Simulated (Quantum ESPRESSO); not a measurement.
# Bands by layer and vacuum level of monolayer T-MgI2, part 4 of 7

How far below the vacuum do the levels of monolayer T-MgI2 lie, and where along the normal do they sit?

Quantum ESPRESSO 7.5; DFT, PBEsol, plane waves, ultrasoft GBRV pseudopotentials, scalar-relativistic (the session's first sound run).

So far, gap on the k-mesh (eV): step 3 (relaxation) 3.60.

## 6. Projected DOS and spectra

projwfc.x splits the states by atom and shell, which the spectra need, since each shell has its own cross section.

projwfc.in reads:

```
&projwfc
  prefix = 'pes'
  outdir = './tmp'
  filpdos = 'pes'
  ngauss = 0
  degauss = 0.00882
  DeltaE = 0.05
  Emin = -31.58
  Emax = 10.42
/
```

Command:

```console
$ OMP_NUM_THREADS=1 mpirun -n 4 projwfc.x -in projwfc.in > projwfc.out
```

The program printed:

```text
[banner, memory and clock lines left out]
Program PROJWFC v.7.5 starts

          URL

     ./tmp/pes.save/

     IMPORTANT: XC functional enforced from input :
     Exchange-correlation= PBESOL
                           (   1   4  10   8   0   0   0)
     Any further DFT definition will be discarded
     Please, verify this is what you really want

     Check: negative core charge=   -0.000002

     negative rho (up, down):  7.602E-05 0.000E+00

     Gaussian broadening (read from input): ngauss,degauss=   0    0.008820

     Calling projwave ....
     one sub-group per band group will be used

     linear algebra parallelized on   4 procs

  Problem Sizes
  natomwfc =           13
  nx       =            7
  nbnd     =           20
  nkstot   =            7
  npwx     =         1974
  nkb      =           55

     Atomic states used for projection
     (read from pseudopotential files):

     state #   1: atom   1 (I  ), wfc  1 (l=0 m= 1)
     state #   2: atom   1 (I  ), wfc  2 (l=1 m= 1)
     state #   3: atom   1 (I  ), wfc  2 (l=1 m= 2)
     state #   4: atom   1 (I  ), wfc  2 (l=1 m= 3)
     state #   5: atom   2 (Mg ), wfc  1 (l=0 m= 1)
     state #   6: atom   2 (Mg ), wfc  2 (l=1 m= 1)
     state #   7: atom   2 (Mg ), wfc  2 (l=1 m= 2)
     state #   8: atom   2 (Mg ), wfc  2 (l=1 m= 3)
     state #   9: atom   2 (Mg ), wfc  3 (l=0 m= 1)
     state #  10: atom   3 (I  ), wfc  1 (l=0 m= 1)
     state #  11: atom   3 (I  ), wfc  2 (l=1 m= 1)
     state #  12: atom   3 (I  ), wfc  2 (l=1 m= 2)
     state #  13: atom   3 (I  ), wfc  2 (l=1 m= 3)

 k =   0.0000000000  0.0000000000  0.0000000000
==== e(   1) =   -77.43892 eV ====
     psi = 0.997*[#   5]+0.001*[#   2]+0.001*[#  11]
    |psi|^2 = 1.000
==== e(   2) =   -44.39478 eV ====
     psi = 0.500*[#   7]+0.500*[#   8]
    |psi|^2 = 1.000
==== e(   3) =   -44.39478 eV ====
     psi = 0.500*[#   7]+0.500*[#   8]
    |psi|^2 = 1.000
==== e(   4) =   -44.39189 eV ====
     psi = 1.000*[#   6]
    |psi|^2 = 1.000
==== e(   5) =   -14.78635 eV ====
     psi = 0.384*[#   1]+0.384*[#  10]+0.226*[#   9]+0.003*[#   2]+0.003*[#  11]

    |psi|^2 = 1.000
==== e(   6) =   -14.22964 eV ====
     psi = 0.498*[#   1]+0.498*[#  10]
    |psi|^2 = 0.997
==== e(   7) =    -5.91646 eV ====
     psi = 0.388*[#   2]+0.388*[#  11]+0.139*[#   9]+0.038*[#   1]+0.038*[#  10]
          +0.002*[#   5]
    |psi|^2 = 0.993
==== e(   8) =    -3.50786 eV ====
     psi = 0.496*[#   2]+0.496*[#  11]
    |psi|^2 = 0.993
==== e(   9) =    -2.96294 eV ====
     psi = 0.246*[#   3]+0.246*[#   4]+0.246*[#  12]+0.246*[#  13]
    |psi|^2 = 0.984
==== e(  10) =    -2.96294 eV ====
     psi = 0.246*[#   3]+0.246*[#   4]+0.246*[#  12]+0.246*[#  13]
    |psi|^2 = 0.984
==== e(  11) =    -2.67378 eV ====
     psi = 0.245*[#   3]+0.245*[#   4]+0.245*[#  12]+0.245*[#  13]
    |psi|^2 = 0.982
==== e(  12) =    -2.67378 eV ====
     psi = 0.245*[#   3]+0.245*[#   4]+0.245*[#  12]+0.245*[#  13]
    |psi|^2 = 0.982
==== e(  13) =     1.43850 eV ====
     psi = 0.559*[#   9]+0.089*[#   2]+0.089*[#  11]+0.069*[#   1]+0.069*[#  10]

    |psi|^2 = 0.875
==== e(  14) =     2.17539 eV ====
     psi = 0.001*[#   1]+0.001*[#  10]+0.001*[#   2]+0.001*[#  11]
    |psi|^2 = 0.005
==== e(  15) =     3.00569 eV ====
     psi = 0.025*[#   9]+0.003*[#   1]+0.003*[#  10]+0.002*[#   2]+0.002*[#  11]

    |psi|^2 = 0.036
==== e(  16) =     3.23751 eV ====

    |psi|^2 = 0.000
[...]
psi = 0.005*[#   9]
[...]
psi = 0.004*[#   3]+0.004*[#   4]+0.004*[#  12]+0.004*[#  13]
[...]
psi = 0.004*[#   3]+0.004*[#   4]+0.004*[#  12]+0.004*[#  13]
[...]
k =   0.0000000000  0.1924500899  0.0000000000
[...]
psi = 0.997*[#   5]+0.001*[#   2]+0.001*[#  11]
[...]
psi = 0.500*[#   7]+0.500*[#   8]
[...]
psi = 0.500*[#   7]+0.500*[#   8]
[...]
psi = 0.999*[#   6]
[...]
psi = 0.401*[#   1]+0.401*[#  10]+0.187*[#   9]+0.003*[#   2]+0.003*[#  11]
          +0.001*[#   3]+0.001*[#   4]+0.001*[#  12]+0.001*[#  13]
[...]
psi = 0.496*[#   1]+0.496*[#  10]+0.001*[#   3]+0.001*[#   4]+0.001*[#  12]
          +0.001*[#  13]
[...]
psi = 0.361*[#   2]+0.361*[#  11]+0.161*[#   9]+0.039*[#   1]+0.039*[#  10]
          +0.007*[#   3]+0.007*[#   4]+0.007*[#  12]+0.007*[#  13]+0.002*[#   5]

[...]
psi = 0.195*[#   3]+0.195*[#   4]+0.195*[#  12]+0.195*[#  13]+0.086*[#   2]
          +0.086*[#  11]+0.010*[#   9]+0.004*[#   1]+0.004*[#  10]
[...]
psi = 0.202*[#   3]+0.202*[#   4]+0.202*[#  12]+0.202*[#  13]+0.070*[#   2]
          +0.070*[#  11]+0.024*[#   9]+0.007*[#   1]+0.007*[#  10]
[...]
psi = 0.388*[#   2]+0.388*[#  11]+0.051*[#   3]+0.051*[#   4]+0.051*[#  12]
          +0.051*[#  13]
[...]
psi = 0.242*[#   3]+0.242*[#   4]+0.242*[#  12]+0.242*[#  13]
[...]
psi = 0.247*[#   3]+0.247*[#   4]+0.247*[#  12]+0.247*[#  13]
[...]
psi = 0.512*[#   9]+0.065*[#   2]+0.065*[#  11]+0.042*[#   1]+0.042*[#  10]
          +0.026*[#   3]+0.026*[#   4]+0.026*[#  12]+0.026*[#  13]
[...]
psi = 0.006*[#   9]+0.003*[#   2]+0.003*[#  11]+0.001*[#   1]+0.001*[#  10]

[...]
psi = 0.006*[#   9]
[...]
psi = 0.028*[#   9]+0.005*[#   3]+0.005*[#   4]+0.005*[#  12]+0.005*[#  13]
          +0.004*[#   2]+0.004*[#  11]+0.002*[#   1]+0.002*[#  10]
[...]
psi = 0.003*[#   3]+0.003*[#   4]+0.003*[#  12]+0.003*[#  13]+0.002*[#   9]

[...]
psi = 0.002*[#   9]+0.002*[#   2]+0.002*[#  11]+0.001*[#   3]+0.001*[#   4]
          +0.001*[#  12]+0.001*[#  13]
[...]
psi = 0.006*[#   3]+0.006*[#   4]+0.006*[#  12]+0.006*[#  13]
[...]
psi = 0.042*[#   9]+0.005*[#   2]+0.005*[#  11]+0.004*[#   1]+0.004*[#  10]
          +0.002*[#   3]+0.002*[#   4]+0.002*[#  12]+0.002*[#  13]
[...]
k =   0.0000000000  0.3849001798  0.0000000000
[...]
psi = 0.997*[#   5]
[...]
psi = 0.500*[#   7]+0.500*[#   8]
[...]
psi = 0.500*[#   7]+0.500*[#   8]
[...]
psi = 0.999*[#   6]
[...]
+0.002*[#   3]+0.002*[#   4]+0.002*[#  12]+0.002*[#  13]
[...]
psi = 0.496*[#   1]+0.496*[#  10]+0.003*[#   9]
[...]
+0.102*[#   2]+0.102*[#  11]+0.029*[#   1]+0.029*[#  10]+0.001*[#   5]

[...]
+0.122*[#  11]+0.004*[#   1]+0.004*[#  10]
[...]
+0.121*[#  13]
[...]
psi = 0.241*[#   3]+0.241*[#   4]+0.241*[#  12]+0.241*[#  13]
[...]
+0.015*[#  13]
[...]
psi = 0.248*[#   3]+0.248*[#   4]+0.248*[#  12]+0.248*[#  13]
[...]
+0.021*[#   2]+0.021*[#  11]+0.012*[#   1]+0.012*[#  10]+0.001*[#   5]

[...]
+0.006*[#  12]+0.006*[#  13]+0.003*[#   1]+0.003*[#  10]
[...]
+0.004*[#  12]+0.004*[#  13]
[...]
psi = 0.009*[#   3]+0.009*[#   4]+0.009*[#  12]+0.009*[#  13]
[...]
+0.001*[#  12]+0.001*[#  13]
[...]
psi = 0.001*[#   9]
[...]
k =   0.0000000000 -0.5773502698  0.0000000000
[...]
psi = 0.997*[#   5]
[...]
psi = 0.499*[#   7]+0.499*[#   8]
[...]
psi = 0.500*[#   7]+0.500*[#   8]
[...]
psi = 0.999*[#   6]
[...]
psi = 0.494*[#   1]+0.494*[#  10]+0.004*[#   2]+0.004*[#  11]
[...]
psi = 0.485*[#   1]+0.485*[#  10]+0.027*[#   9]
[...]
+0.026*[#   2]+0.026*[#  11]+0.006*[#   1]+0.006*[#  10]+0.001*[#   5]

[...]
+0.082*[#  11]+0.003*[#   1]+0.003*[#  10]
[...]
+0.044*[#  13]+0.002*[#   1]+0.002*[#  10]
[...]
psi = 0.241*[#   3]+0.241*[#   4]+0.241*[#  12]+0.241*[#  13]
[...]
+0.022*[#  13]+0.002*[#   9]
[...]
psi = 0.248*[#   3]+0.248*[#   4]+0.248*[#  12]+0.248*[#  13]
[...]
+0.012*[#   2]+0.012*[#  11]+0.007*[#   1]+0.007*[#  10]+0.002*[#   5]

[...]
psi = 0.010*[#   2]+0.010*[#  11]
[...]
+0.003*[#  12]+0.003*[#  13]
[...]
+0.003*[#  11]
[...]
psi = 0.009*[#   3]+0.009*[#   4]+0.009*[#  12]+0.009*[#  13]
[...]
psi = 0.008*[#   9]
[...]
psi = 0.018*[#   9]
[...]
k =   0.1666666667  0.2886751349  0.0000000000
[...]
psi = 0.997*[#   5]
[...]
psi = 0.500*[#   7]+0.500*[#   8]
[...]
psi = 0.500*[#   7]+0.500*[#   8]
[...]
psi = 0.999*[#   6]
[...]
+0.002*[#   3]+0.002*[#   4]+0.002*[#  12]+0.002*[#  13]
[...]
+0.002*[#  13]
[...]
+0.063*[#  12]+0.063*[#  13]+0.039*[#   1]+0.039*[#  10]+0.001*[#   5]

[...]
+0.044*[#  11]+0.002*[#   1]+0.002*[#  10]
[...]
+0.144*[#  13]+0.017*[#   9]+0.001*[#   1]+0.001*[#  10]
[...]
+0.023*[#  11]+0.003*[#   9]
[...]
+0.140*[#  13]
[...]
+0.125*[#  13]
[...]
+0.035*[#   2]+0.035*[#  11]+0.018*[#   1]+0.018*[#  10]+0.001*[#   5]

[...]
psi = 0.005*[#   3]+0.005*[#   4]+0.005*[#  12]+0.005*[#  13]
[...]
+0.003*[#   3]+0.003*[#   4]+0.003*[#  12]+0.003*[#  13]
[...]
psi = 0.002*[#   3]+0.002*[#   4]+0.002*[#  12]+0.002*[#  13]
[...]
+0.001*[#   3]+0.001*[#   4]+0.001*[#  12]+0.001*[#  13]
[...]
+0.001*[#  11]
[...]
psi = 0.001*[#   2]+0.001*[#  11]
[...]
psi = 0.003*[#   3]+0.003*[#   4]+0.003*[#  12]+0.003*[#  13]
[...]
k =   0.1666666667  0.4811252248  0.0000000000
[...]
psi = 0.997*[#   5]
[...]
psi = 0.500*[#   7]+0.500*[#   8]
[...]
psi = 0.500*[#   7]+0.500*[#   8]
[...]
psi = 0.999*[#   6]
[...]
+0.001*[#   3]+0.001*[#   4]+0.001*[#  12]+0.001*[#  13]
[...]
psi = 0.496*[#   1]+0.496*[#  10]+0.006*[#   9]
[...]
+0.036*[#   2]+0.036*[#  11]+0.011*[#   1]+0.011*[#  10]+0.001*[#   5]

[...]
+0.086*[#  11]+0.003*[#   1]+0.003*[#  10]+0.001*[#   9]
[...]
+0.146*[#  11]+0.016*[#   9]
[...]
+0.148*[#  13]+0.007*[#   9]+0.002*[#   1]+0.002*[#  10]
[...]
+0.137*[#  11]+0.005*[#   9]
[...]
+0.064*[#  13]+0.001*[#   9]
[...]
+0.014*[#   2]+0.014*[#  11]+0.005*[#   1]+0.005*[#  10]+0.002*[#   5]

[...]
+0.005*[#  12]+0.005*[#  13]
[...]
+0.002*[#  12]+0.002*[#  13]
[...]
+0.001*[#   2]+0.001*[#  11]
[...]
+0.002*[#  11]
[...]
psi = 0.001*[#   9]
[...]
k =   0.3333333333  0.5773502698  0.0000000000
[...]
psi = 0.996*[#   5]
[...]
psi = 0.500*[#   7]+0.500*[#   8]
[...]
psi = 0.500*[#   7]+0.500*[#   8]
[...]
psi = 0.999*[#   6]
[...]
psi = 0.496*[#   1]+0.496*[#  10]+0.002*[#   2]+0.002*[#  11]
[...]
psi = 0.496*[#   1]+0.496*[#  10]+0.002*[#   2]+0.002*[#  11]
[...]
psi = 0.182*[#   3]+0.182*[#   4]+0.182*[#  12]+0.182*[#  13]+0.117*[#   2]
          +0.117*[#  11]+0.003*[#   1]+0.003*[#  10]
[...]
psi = 0.182*[#   3]+0.182*[#   4]+0.182*[#  12]+0.182*[#  13]+0.117*[#   2]
          +0.117*[#  11]+0.003*[#   1]+0.003*[#  10]
[...]
psi = 0.242*[#   3]+0.242*[#   4]+0.242*[#  12]+0.242*[#  13]
[...]
psi = 0.369*[#   2]+0.369*[#  11]+0.063*[#   3]+0.063*[#   4]+0.063*[#  12]
          +0.063*[#  13]
[...]
psi = 0.369*[#   2]+0.369*[#  11]+0.063*[#   3]+0.063*[#   4]+0.063*[#  12]
          +0.063*[#  13]
[...]
==== e(  13) =     1.74605 eV ====
     psi = 0.567*[#   9]+0.067*[#   3]+0.067*[#   4]+0.067*[#  12]+0.067*[#  13]
          +0.002*[#   5]
    |psi|^2 = 0.836
==== e(  14) =     3.64149 eV ====
     psi = 0.009*[#   2]+0.009*[#  11]+0.003*[#   3]+0.003*[#   4]+0.003*[#  12]
          +0.003*[#  13]
    |psi|^2 = 0.033
==== e(  15) =     3.64149 eV ====
     psi = 0.009*[#   2]+0.009*[#  11]+0.003*[#   3]+0.003*[#   4]+0.003*[#  12]
          +0.003*[#  13]
    |psi|^2 = 0.033
==== e(  16) =     5.35842 eV ====
     psi = 0.004*[#   3]+0.004*[#   4]+0.004*[#  12]+0.004*[#  13]
    |psi|^2 = 0.016
==== e(  17) =     5.40763 eV ====
     psi = 0.098*[#   9]+0.009*[#   3]+0.009*[#   4]+0.009*[#  12]+0.009*[#  13]

    |psi|^2 = 0.133
==== e(  18) =     5.75104 eV ====

    |psi|^2 = 0.002
==== e(  19) =     5.75104 eV ====

    |psi|^2 = 0.002
==== e(  20) =     6.07218 eV ====
     psi = 0.004*[#   3]+0.004*[#   4]+0.004*[#  12]+0.004*[#  13]
    |psi|^2 = 0.015

Lowdin Charges:

     Atom #   1: total charge =   7.5518, s =  1.9545,
     Atom #   1: total charge =   7.5518, p =  5.5973, pz=  1.8843, px=  1.8565, py=  1.8565,
     Atom #   2: total charge =   8.6543, s =  2.6544,
     Atom #   2: total charge =   8.6543, p =  5.9999, pz=  2.0000, px=  2.0000, py=  2.0000,
     Atom #   3: total charge =   7.5518, s =  1.9545,
     Atom #   3: total charge =   7.5518, p =  5.5973, pz=  1.8843, px=  1.8565, py=  1.8565,
     Spilling Parameter:   0.0101
```

Elapsed: 0.94 s, on 4 MPI ranks of Arm Neoverse V2, shared host; 3.4 s of CPU time.

Numbers from this step:

* gap from the DOS mesh: 3.596 eV
* share of occupied states in no projected shell: 0.0153 of the occupied states in the window

The DOS has structure finer than the step of the table below, so its rows give means over 0.5 eV, whole bins alone (the curve runs from -13.9 to 7.12 eV). Peaks (eV: height): total -11.28: 8.34, -0.68: 8.13, 5.92: 7.86, 6.72: 5.83; I 5p -2.88: 3.28, -1.58: 4.51, -0.68: 8.01; I 5s -11.28: 8.2; Mg 3s -3.48: 0.798, 3.62: 0.431, 4.32: 1.85, 4.82: 1.27; Mg 3p* 5.42: 3.82, 5.92: 7.42, 6.32: 4.47, 6.72: 5.71.

* holds the states left over by the projection beside any projected weight of its own. The DOS by E, zero at the valence-band maximum; means over each step; values in states/eV/cell:

```csv
E (eV),total,I 5p,I 5s,Mg 3s,Mg 3p*
-13.0,0,0,0,0,0
-12.5,0.0142,8.4e-5,0.0109,0.00311,0
-12.0,1.06,0.0116,0.866,0.178,0.00138
-11.5,4.90,0.0418,4.70,0.144,0.0113
-11.0,2.03,0.00747,2.00,0.0151,0.00555
-10.5,0,0,0,0,0
-10.0,0,0,0,0,0
-9.5,0,0,0,0,0
-9.0,0,0,0,0,0
-8.5,0,0,0,0,0
-8.0,0,0,0,0,0
-7.5,0,0,0,0,0
-7.0,0,0,0,0,0
-6.5,0,0,0,0,0
-6.0,0,0,0,0,0
-5.5,0,0,0,0,0
-5.0,0,0,0,0,0
-4.5,0,0,0,0,0
-4.0,0.166,0.123,0.00196,0.0402,8.5e-4
-3.5,2.23,1.62,0.0645,0.530,0.0139
-3.0,3.45,2.92,0.128,0.335,0.0672
-2.5,1.29,1.24,0.00738,5.1e-4,0.0408
-2.0,2.60,2.47,0.00471,0.0297,0.0929
-1.5,3.11,2.98,0.0110,0.0184,0.0935
-1.0,5.44,5.31,0.0115,0.0238,0.0970
-0.5,4.73,4.66,0.00283,0.00358,0.0631
0.0,0.978,0.967,0,0,0.0107
0.5,0.00186,0.00182,0,0,3.5e-5
1.0,0,0,0,0,0
1.5,0,0,0,0,0
2.0,0,0,0,0,0
2.5,0,0,0,0,0
3.0,1.8e-4,3.8e-5,0,1.1e-4,3.3e-5
3.5,0.309,0.0644,0.00435,0.183,0.0568
4.0,1.16,0.251,0.0339,0.575,0.304
4.5,1.50,0.382,0.0328,0.813,0.271
5.0,1.37,0.265,0.0598,0.518,0.530
5.5,2.11,0.0407,0.00556,0.0411,2.02
6.0,4.96,0.138,0.0148,0.145,4.67
6.5,4.43,0.0799,0.00277,0.0216,4.32
```

This run's widths, added to any smearing of the DOS itself: Gaussian 0.6 eV, Lorentzian 0.05 eV. Table of intensity by binding energy, zero at the valence-band maximum; values in % of the maximum within 13 eV:

```csv
binding energy (eV),21.2 eV,150 eV,400 eV,1486.7 eV,8047.8 eV
-1.0,0.420,0.373,0.427,0.426,0.288
-0.5,2.32,2.02,2.32,2.32,1.56
0.0,21.2,18.4,21.1,21.2,14.2
0.5,77.4,67.2,77.3,77.4,52.0
1.0,87.2,76.0,87.3,87.2,58.7
1.5,54.7,48.1,55.0,54.9,36.9
2.0,42.5,37.5,42.8,42.6,28.6
2.5,29.0,26.0,29.6,29.4,19.9
3.0,45.3,45.0,49.8,48.3,32.9
3.5,28.7,31.0,33.3,31.4,21.1
4.0,5.32,5.73,6.13,5.75,3.81
4.5,0.494,0.516,0.562,0.538,0.365
5.0,0.213,0.225,0.247,0.239,0.168
5.5,0.140,0.155,0.170,0.165,0.119
6.0,0.101,0.121,0.132,0.128,0.0955
6.5,0.0777,0.103,0.112,0.108,0.0841
7.0,0.0618,0.0955,0.102,0.0981,0.0803
7.5,0.0505,0.0952,0.100,0.0959,0.0827
8.0,0.0421,0.103,0.106,0.101,0.0923
8.5,0.0357,0.121,0.124,0.117,0.112
9.0,0.0307,0.159,0.161,0.151,0.151
9.5,0.0267,0.241,0.241,0.226,0.234
10.0,0.0235,0.466,0.462,0.432,0.460
10.5,-,3.23,3.19,2.98,3.24
11.0,-,53.0,52.2,48.9,53.2
11.5,-,91.5,90.0,83.9,91.1
12.0,-,27.9,27.1,24.9,26.6
12.5,-,3.26,3.15,2.87,3.04
13.0,-,0.400,0.392,0.363,0.386
13.5,-,0.199,0.196,0.183,0.193
```

Maxima picked by a test of local sharpness, so broad peaks and shoulders can be missing; peaks within 0.45 eV of a curve's cut are left out. Valence peaks, by row:

```csv
photon energy (eV),binding energy (eV),height (% of the maximum within 13 eV),main shell,its share (%)
21.2,3.006,45.57,I 5p,99.15
21.2,0.8062,100,I 5p,99.94
150,11.36,100,I 5s,98.38
150,3.106,45.88,I 5p,83.53
150,0.8062,87.05,I 5p,98.91
400,11.36,98.44,I 5s,98.62
400,3.056,50.5,I 5p,88.78
400,0.8062,100,I 5p,99.43
1487,11.36,91.94,I 5s,98.97
1487,3.056,48.82,I 5p,92.06
1487,0.8062,100,I 5p,99.68
8048,11.36,100,I 5s,99.5
8048,3.056,33.26,I 5p,90.79
8048,0.8062,67.23,I 5p,99.61
```

Shapes are the site's partial DOS without matrix elements, which overweights lines from ligand s bands. The intensity, Mg L2,3 by emission energy less the core level's binding energy, zero at the valence-band maximum; read off at these points:

emission energy less the core level's binding energy (eV), intensity, Mg L2,3 (% of the unpolarised maximum) and a bar:
```
   -13.00        0.0 
   -12.50        2.3 #
   -12.00       29.3 #########
   -11.78       34.3 ##########
   -11.50       24.1 #######
   -11.00        3.5 #
   -10.50        0.0 
   -10.00        0.0 
    -9.50        0.0 
    -9.00        0.0 
    -8.50        0.0 
    -8.00        0.0 
    -7.50        0.0 
    -7.00        0.0 
    -6.50        0.0 
    -6.00        0.0 
    -5.50        0.0 
    -5.00        0.0 
    -4.50        0.1 
    -4.00       11.0 ###
    -3.50       86.8 ##########################
    -3.28       98.7 ##############################
    -3.00       58.3 ##################
    -2.50        2.1 #
    -2.00        4.7 #
    -1.50        3.5 #
    -1.00        3.8 #
    -0.50        1.0 
     0.00        0.0
```

Window up to 7.1 eV. Shell moments, by row:

```csv
element,shell,occupied states an atom,centre of occupied part (eV),rms width of occupied part (eV),centre up to the window's top (eV),rms width up to the window's top (eV)
I,5s,1.954,-11.17,1.464,-10.85,2.654
I,5p,5.592,-1.603,1.141,-1.25,1.854
Mg,3s,0.6602,-5.396,3.774,0.9617,5.318
Mg,3p*,0.2491,-2.042,2.008,5.964,1.593
```

(Part 4 of 7 ends here.)

[Logs are printed without paths, hosts, clocks, repeated set-up lines and the standing remarks that a program may print on its own settings, such as how far it seeks lower states.]

[Hosts, paths, dates, database ids (printed as entryN), source tags and the programs' standing remarks are cut or masked in the printed files.]

[Maps of the electrostatic potential energy from the unnamed code leave out the sawtooth potential of an applied field or a dipole correction, so their vacuum need not be flat; work functions include it.]
